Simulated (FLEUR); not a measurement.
# ErOF: which magnetic order is lowest, part 2 of 3

Aim: find out whether ErOF carries moments, and which collinear order costs least.

FLEUR MaX-R8.1; PBE with U = 6 eV on Er f; all-electron FLAPW, Dirac cores, scalar-relativistic bands.

So far. Step 2 (Order 1, typed as ferro ++): After 32 cycles the largest moment stands at 2.97 μB.

## 3. Run 2 (antiferro +-)

Reversing part of the moments tests the sign of the couplings between them.

inp.xml

```
<?xml version="1.0" encoding="UTF-8" standalone="no"?>
<fleurInput fleurInputVersion="0.39">
   <comment>
      ErOF
   </comment>
   <calculationSetup>
      <cutoffs Kmax="4.05" Gmax="12.1" GmaxXC="12.1" numbands="0"/>
      <scfLoop itmax="130" minDistance="0.0001" maxIterBroyd="15" imix="Anderson" alpha="0.05" precondParam="0.0" spinf="2.0" sdNocoIR="T"/>
      <coreElectrons ctail="T" frcor="F" kcrel="0" coretail_lmax="0"/>
      <xcFunctional name="pbe" relativisticCorrections="F"/>
      <magnetism jspins="2"/>
      <soc l_soc="F" theta="0.0" phi="0.0" spav="F"/>
      <expertModes spex="0" secvar="F"/>
      <geometryOptimization l_f="F" forcealpha="1.0" forcemix="BFGS" epsdisp="0.00001" epsforce="0.00001"/>
      <ldaU l_linMix="F" mixParam="0.05" spinf="1.0"/>
   </calculationSetup>
   <cell>
      <bzIntegration valenceElectrons="70.0" mode="hist" fermiSmearingEnergy="0.00293995">
         <kPointListSelection listName="default-1"/>
         <xi:include xmlns:xi="http://www.w3.org/2001/XInclude" href="kpts.xml"> </xi:include>
      </bzIntegration>
      <xi:include xmlns:xi="http://www.w3.org/2001/XInclude" href="sym.xml"> </xi:include>
      <bulkLattice scale="1.0">
         <bravaisMatrix>
            <row-1>    3.5373970077248855     2.0423171145844496    11.7449599556820381</row-1>
            <row-2>   -3.5373970077248855     2.0423171145844496    11.7449599556820381</row-2>
            <row-3>    0.0000000000000000    -4.0846342293200779    11.7449599556631412</row-3>
         </bravaisMatrix>
      </bulkLattice>
   </cell>
   <atomSpecies>
      <species name="Erbium (Er3.000" element="Er" atomicNumber="68">
         <mtSphere radius="2.62" gridPoints="867" logIncrement="0.015"/>
         <atomicCutoffs lmax="10" lnonsphr="8"/>
         <electronConfig flipSpins="F">
            <coreConfig>(1s1/2) (2s1/2) (2p1/2) (2p3/2) (3s1/2) (3p1/2) (3p3/2) (4s1/2) (3d3/2) (3d5/2) (4p1/2) (4p3/2) (4d3/2) (4d5/2)</coreConfig>
            <valenceConfig>(5s1/2) (5p1/2) (5p3/2) (6s1/2) (4f5/2) (4f7/2)</valenceConfig>
            <stateOccupation state="(4f5/2)" spinUp="3.0" spinDown="2.1428571428571"/>
            <stateOccupation state="(4f7/2)" spinUp="4.0" spinDown="2.8571428571429"/>
         </electronConfig>
         <energyParameters s="6" p="6" d="5" f="4"/>
         <ldaU l="3" U="6.0" J="0.0" l_amf="F"/>
         <lo type="SCLO" l="0" n="5" eDeriv="0"/>
         <lo type="SCLO" l="1" n="5" eDeriv="0"/>
      </species>
      <species name="Erbium (Er-3.000" element="Er" atomicNumber="68">
         <mtSphere radius="2.62" gridPoints="867" logIncrement="0.015"/>
         <atomicCutoffs lmax="10" lnonsphr="8"/>
         <electronConfig flipSpins="F">
            <coreConfig>(1s1/2) (2s1/2) (2p1/2) (2p3/2) (3s1/2) (3p1/2) (3p3/2) (4s1/2) (3d3/2) (3d5/2) (4p1/2) (4p3/2) (4d3/2) (4d5/2)</coreConfig>
            <valenceConfig>(5s1/2) (5p1/2) (5p3/2) (6s1/2) (4f5/2) (4f7/2)</valenceConfig>
            <stateOccupation state="(4f5/2)" spinUp="2.1428571428571" spinDown="3.0"/>
            <stateOccupation state="(4f7/2)" spinUp="2.8571428571429" spinDown="4.0"/>
         </electronConfig>
         <energyParameters s="6" p="6" d="5" f="4"/>
         <ldaU l="3" U="6.0" J="0.0" l_amf="F"/>
         <lo type="SCLO" l="0" n="5" eDeriv="0"/>
         <lo type="SCLO" l="1" n="5" eDeriv="0"/>
      </species>
      <species name="Oxygen (O)" element="O" atomicNumber="8">
         <mtSphere radius="1.48" gridPoints="489" logIncrement="0.022"/>
         <atomicCutoffs lmax="6" lnonsphr="4"/>
         <electronConfig flipSpins="F">
            <coreConfig>(1s1/2)</coreConfig>
            <valenceConfig>(2s1/2) (2p1/2) (2p3/2)</valenceConfig>
            <stateOccupation state="(2p1/2)" spinUp="0.666667" spinDown="0.666667"/>
            <stateOccupation state="(2p3/2)" spinUp="1.333333" spinDown="1.333333"/>
         </electronConfig>
         <energyParameters s="2" p="2" d="3" f="4"/>
      </species>
      <species name="Fluorine (F)" element="F" atomicNumber="9">
         <mtSphere radius="1.78" gridPoints="589" logIncrement="0.018"/>
         <atomicCutoffs lmax="6" lnonsphr="4"/>
         <electronConfig flipSpins="F">
            <coreConfig>(1s1/2)</coreConfig>
            <valenceConfig>(2s1/2) (2p1/2) (2p3/2)</valenceConfig>
            <stateOccupation state="(2p1/2)" spinUp="0.833333" spinDown="0.833333"/>
            <stateOccupation state="(2p3/2)" spinUp="1.666667" spinDown="1.666667"/>
         </electronConfig>
         <energyParameters s="2" p="2" d="3" f="4"/>
      </species>
   </atomSpecies>
   <atomGroups>
      <atomGroup species="Erbium (Er3.000">
         <relPos label="                   1">-.2586478000 -.2586478000 -.2586478000</relPos>
         <force calculate="T" relaxXYZ="TTT"/>
      </atomGroup>
      <atomGroup species="Erbium (Er-3.000">
         <relPos label="                   2">.2586478000 .2586478000 .2586478000</relPos>
         <force calculate="T" relaxXYZ="TTT"/>
      </atomGroup>
      <atomGroup species="Oxygen (O)">
         <relPos label="                   3">-.3787414200 -.3787414200 -.3787414200</relPos>
         <force calculate="T" relaxXYZ="TTT"/>
      </atomGroup>
      <atomGroup species="Oxygen (O)">
         <relPos label="                   4">.3787414200 .3787414200 .3787414200</relPos>
         <force calculate="T" relaxXYZ="TTT"/>
      </atomGroup>
      <atomGroup species="Fluorine (F)">
         <relPos label="                   5">-.1305470100 -.1305470100 -.1305470100</relPos>
         <force calculate="T" relaxXYZ="TTT"/>
      </atomGroup>
      <atomGroup species="Fluorine (F)">
         <relPos label="                   6">.1305470100 .1305470100 .1305470100</relPos>
         <force calculate="T" relaxXYZ="TTT"/>
      </atomGroup>
   </atomGroups>
   <output dos="F" band="F" slice="F">
      <bandDOS minEnergy="-.5*Htr" maxEnergy="0.5*Htr" sigma="0.015" storeEVData="T"/>
      <plotting iplot="0" polar="F">
         <plot TwoD="T" vec1="  1.0  0.0  0.0" vec2="  0.0  1.0  0.0" vec3="  0.0  0.0  1.0" zero="  0.0  0.0  0.0" file="plot"/>
      </plotting>
      <moessbauerParams electricFieldGradient="F" isomerShift="F" coreHyperfine="F" valenceHyperfine="F"/>
   </output>
</fleurInput>
```

crystal.txt

```
ErOF
&input film=F cartesian=F /
1.87190988243  1.08074767449  6.21516515160
-1.87190988243  1.08074767449  6.21516515160
0.00000000000  -2.16149534906  6.21516515159
1.8897261246
1.0 1.0 1.0

6
68 0.74135220000  0.74135220000  0.74135220000 : 3.000
68 0.25864780000  0.25864780000  0.25864780000 : -3.000
8 0.62125858000  0.62125858000  0.62125858000
8 0.37874142000  0.37874142000  0.37874142000
9 0.86945299000  0.86945299000  0.86945299000
9 0.13054701000  0.13054701000  0.13054701000

&kpt div1=6 div2=6 div3=6 gamma=T /
```

Started as:

```sh
OMP_NUM_THREADS=1 inpgen -f crystal.txt > inpgen.log  # inp.xml is then edited as shown
OMP_NUM_THREADS=1 mpirun -n 4 fleur_MPI > fleur.log
```

Output:

```text
[banner, memory and clock lines left out]
Welcome to FLEUR        (www.flapw.de)
      MaX-Release 8.1          (www.max-centre.eu)

 ========== k-point set info ==========
 Selected k-point list: default-1
 k-point list type: mesh
 6 x 6 x 6
 Number of k points: 32

 ------------Calculation Setup---------------------------
 Number of PE/node        :            4
 Number of OMP-threads    :            1
 k-points in parallel     :            4
 pe's per k-point         :            1
 No of k-point loops      :            8
 Eigenvalue solver        :       lapack
 Number of basis functions:          621
 Approximate size of matrices (H+S) per k-point:         0.011 GB
 Iteration:     1   Distance:      50.86979534 me/bohr^3
 Iteration:     2   Distance:      43.50315473 me/bohr^3
 Iteration:     3   Distance:      31.22566649 me/bohr^3
 Iteration:     4   Distance:      87.13172031 me/bohr^3
 Iteration:     5   Distance:      44.27860472 me/bohr^3
 Iteration:     6   Distance:      24.82800278 me/bohr^3
 Iteration:     7   Distance:      24.93931048 me/bohr^3
 Iteration:     8   Distance:      56.37075423 me/bohr^3
 Iteration:     9   Distance:      27.27469223 me/bohr^3
 Invalid elements in DFT+U matrix after mixing:
 Reset of history
 Iteration:    10   Distance:      24.40276174 me/bohr^3
 Iteration:    11   Distance:      17.93867958 me/bohr^3
 Iteration:    12   Distance:      16.22737917 me/bohr^3
 Iteration:    13   Distance:      11.18311069 me/bohr^3
 Iteration:    14   Distance:      10.15210965 me/bohr^3
 Iteration:    15   Distance:       1.98579942 me/bohr^3
 Iteration:    16   Distance:       1.76974393 me/bohr^3
 Iteration:    17   Distance:       0.76205606 me/bohr^3
 Iteration:    18   Distance:       0.57702611 me/bohr^3
 Iteration:    19   Distance:       0.24345025 me/bohr^3
 Iteration:    20   Distance:       0.11792168 me/bohr^3
 Iteration:    21   Distance:       0.12660499 me/bohr^3
 Iteration:    22   Distance:       0.01086294 me/bohr^3
 Iteration:    23   Distance:       0.01074032 me/bohr^3
 Iteration:    24   Distance:       0.00494633 me/bohr^3
 Iteration:    25   Distance:       0.00101407 me/bohr^3
 Iteration:    26   Distance:       0.00088840 me/bohr^3
 Iteration:    27   Distance:       0.00060029 me/bohr^3
 Iteration:    28   Distance:       0.00013568 me/bohr^3
 Iteration:    29   Distance:       0.00005626 me/bohr^3

 ********************************************************************
 Run finished successfully
 Stop message:
   all done
 ********************************************************************

--- out.xml (last complete iteration) ---
<iteration numberForCurrentRun="   29" overallNumber="   29">
         [... left out ...]
         <bandgap value="2.1546189591" units="eV"/>
         <sumValenceSingleParticleEnergies value="-10.5131797345" units="Htr"/>
         <FermiEnergy value="0.2379819457" units="Htr"/>
         <valenceDensity>
            <mtCharges spin="1">
               <mtCharge atomType="1" total="11.4850739" s="1.0718599" p="3.0127316" d="0.3492284" f="7.0269682"/>
               <mtCharge atomType="2" total="8.5170087" s="1.0687863" p="3.0047611" d="0.3315959" f="4.0876720"/>
               <mtCharge atomType="3" total="2.4095798" s="0.7370896" p="1.6696654" d="0.0023705" f="0.0003794"/>
               <mtCharge atomType="4" total="2.4220579" s="0.7368181" p="1.6823594" d="0.0024039" f="0.0003962"/>
               <mtCharge atomType="5" total="3.3502890" s="0.9226844" p="2.4217280" d="0.0046752" f="0.0009543"/>
               <mtCharge atomType="6" total="3.3543284" s="0.9227444" p="2.4257489" d="0.0046286" f="0.0009529"/>
            </mtCharges>
            <mtCharges spin="2">
               <mtCharge atomType="1" total="8.5170087" s="1.0687863" p="3.0047611" d="0.3315959" f="4.0876720"/>
               <mtCharge atomType="2" total="11.4850739" s="1.0718599" p="3.0127316" d="0.3492284" f="7.0269682"/>
               <mtCharge atomType="3" total="2.4220579" s="0.7368181" p="1.6823594" d="0.0024039" f="0.0003962"/>
               <mtCharge atomType="4" total="2.4095798" s="0.7370896" p="1.6696654" d="0.0023705" f="0.0003794"/>
               <mtCharge atomType="5" total="3.3543284" s="0.9227444" p="2.4257489" d="0.0046286" f="0.0009529"/>
               <mtCharge atomType="6" total="3.3502890" s="0.9226844" p="2.4217280" d="0.0046752" f="0.0009543"/>
            </mtCharges>
            <spinDependentCharge spin="1" total="35.0000000" interstitial="3.4616623" mtSpheres="31.5383377"/>
            <spinDependentCharge spin="2" total="35.0000000" interstitial="3.4616623" mtSpheres="31.5383377"/>
            <totalCharge value="70.0000000000"/>
         </valenceDensity>
         [... left out ...]
         <magneticMomentsInMTSpheres units="muBohr">
            <globalMagMoment atomType="1" vec="0.00000   0.00000   2.96807"/>
            <localMagMoment atomType="1" vec="0.00000   0.00000   2.96807"/>
            <globalMagMoment atomType="2" vec="0.00000   0.00000  -2.96807"/>
            <localMagMoment atomType="2" vec="0.00000   0.00000  -2.96807"/>
            <globalMagMoment atomType="3" vec="0.00000   0.00000  -0.01248"/>
            <localMagMoment atomType="3" vec="0.00000   0.00000  -0.01248"/>
            <globalMagMoment atomType="4" vec="0.00000   0.00000   0.01248"/>
            <localMagMoment atomType="4" vec="0.00000   0.00000   0.01248"/>
            <globalMagMoment atomType="5" vec="0.00000   0.00000  -0.00404"/>
            <localMagMoment atomType="5" vec="0.00000   0.00000  -0.00404"/>
            <globalMagMoment atomType="6" vec="0.00000   0.00000   0.00404"/>
            <localMagMoment atomType="6" vec="0.00000   0.00000   0.00404"/>
         </magneticMomentsInMTSpheres>
         [... left out ...]
         <totalEnergy value="   -26550.1588192504" units="Htr">
            <sumOfEigenvalues value="   -16232.5147490342">
               <coreElectrons value="-16222.0015692997"/>
               <valenceElectrons value="-10.5131797345"/>
            </sumOfEigenvalues>
            <densityCoulombPotentialIntegral value="-44723.0868661410"/>
            <densityEffectivePotentialIntegral value="-45502.5243983925"/>
            <chargeDenXCDenIntegral value="-596.6625038197"/>
            <FockExchangeEnergyValence value="0.0000000000"/>
            <FockExchangeEnergyCore value="0.0000000000"/>
         [... left out ...]
            <dftUCorrection value="-2.4375798208"/>
            <tkbTimesEntropy value="0.0000000000"/>
            <freeEnergy value="-26550.1588192504"/>
            <extrapolationTo0K value="-26550.1588192504"/>
         </totalEnergy>
         [... left out ...]
         <ldaUDensityMatrixConvergence>
            <distance spin="1" distance="0.000001"/>
            <distance spin="2" distance="0.000001"/>
         </ldaUDensityMatrixConvergence>
         <densityConvergence units="me/bohr^3">
            <chargeDensity spin="1" distance="0.0000381304"/>
            <chargeDensity spin="2" distance="0.0000381306"/>
            <overallChargeDensity distance="0.0000514826"/>
            <spinDensity distance="0.0000562609"/>
         </densityConvergence>
      </iteration>
```

The job ended after 3.3 min (4 MPI ranks of Intel Xeon Platinum 8259CL at 2.50GHz (Skylake/Cascade Lake), shared host; peak memory 0.54 GiB).

Spin moment in the muffin-tin sphere by atom:

```csv
atom,spin moment in the muffin-tin sphere (μB)
Er1,2.97
Er2,-2.97
O3,-0.01
O4,0.01
F5,0.00
F6,0.00
```

Numbers from this step:

```
free energy                                                       : -722466.6265 eV
program's band gap on this mesh (in a metal only a level spacing) : 2.155 eV
magnetization                                                     : 0 μB
final state                                                       : antiferromagnetic
```

It lies 0.204 meV a seeded atom under the first start, and its largest moment is 2.97 μB against 2.97 μB.

## 4. Ranking

Free energies are divided by the number of seeded atoms.

Orders:

```csv
start,final state,typed order kept,energy over the lowest (meV a seeded atom),largest sphere moment (μB),net moment (μB a primitive cell),mesh matched,CPU time (s)
ferro ++,ferromagnetic,yes,0.2039,2.968,6,yes,576.7
antiferro +-,antiferromagnetic,yes,0,2.968,0,yes,801.2
```

(Part 2 of 3 ends here.)

[Logs and program files are shortened in this print: banners, set-up blocks, solver, clock and traceback lines can be left out without a mark of their own.]

[Logs are printed without paths, hosts, clocks, repeated set-up lines and the standing remarks that a program may print on its own settings, such as how far it seeks lower states.]

[Hosts, paths, dates, database ids (printed as entryN), source tags and the programs' standing remarks are cut or masked in the printed files.]

[Where a cell is said to come from a database of computed structures, the database is the Materials Project.]
